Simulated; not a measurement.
An input for the program (HfSiO4 (Hafnon)):

```yaml
crystal:
  lattice:
    - [-3.28625, 3.28625, 2.9816]
    - [3.28625, -3.28625, 2.9816]
    - [3.28625, 3.28625, -2.9816]
  atoms:
    - { symbol: Hf, position: [0.75, 0.25, 0.5] }
    - { symbol: Hf, position: [0.0, 0.0, 0.0] }
    - { symbol: Si, position: [0.25, 0.75, 0.5] }
    - { symbol: Si, position: [0.5, 0.5, 0.0] }
    - { symbol: O, position: [0.1353, 0.3198, 0.8155] }
    - { symbol: O, position: [0.0698, 0.7543, 0.6845] }
    - { symbol: O, position: [0.5043, 0.3198, 0.1845] }
    - { symbol: O, position: [0.0698, 0.3853, 0.3155] }
    - { symbol: O, position: [0.6147, 0.9302, 0.6845] }
    - { symbol: O, position: [0.6802, 0.8647, 0.1845] }
    - { symbol: O, position: [0.2457, 0.9302, 0.3155] }
    - { symbol: O, position: [0.6802, 0.4957, 0.8155] }
kpoints:
  mp_grid: { grid: [4, 4, 4] }
hamiltonian:
  xc: pbe
  pseudopotentials: { kind: nc }
scf:
  occupations: { method: fixed }
gw:
  n_empty_bands: 209
  ecut_chi: 80
  qp_bands: [v4, c4]
  qp_kpoints: band_edges
  screening: { model: contour_deformation }
  pair_densities: pseudo
```

```sh
dft run input.yaml --threads 4 --pin off --max-ram 138240MiB --backend cuda --events-out ev --progress --plain --runs-dir out --devices 1 --max-vram 26GiB
```

Question: Estimate wall time and host memory on 1 × NVIDIA H100 80GB HBM3 (shared by 3 runs) with 4 threads of AMD EPYC 7R13 (Zen 3), shared host.

It took 33 s; on shared hardware allow 16 s to 65 s. Peak host memory was 2.0 GiB. The sizes that set the cost: 12785 plane waves a state, 13 irreducible k points, 249 bands summed, 201 plane waves in the screening and 8 SCF cycles.

The screening grows as filled bands × empty bands × pairs of k points, times the square of the screening basis for the matrix.

[Paths, hosts, dates, memory and timing lines, banners, echoed tables and standing remarks are left out of the program output.]

[Logs are printed without paths, hosts, clocks, repeated set-up lines and the standing remarks that a program may print on its own settings, such as how far it seeks lower states.]

[Runs of the session that timed out or met a known fault of the program may be left out.]

[Cells called generated may have been cut or substituted from an entry of the Crystallography Open Database or the Materials Project.]

[Hosts, paths, dates, database ids (printed as entryN), source tags and the programs' standing remarks are cut or masked in the printed files.]
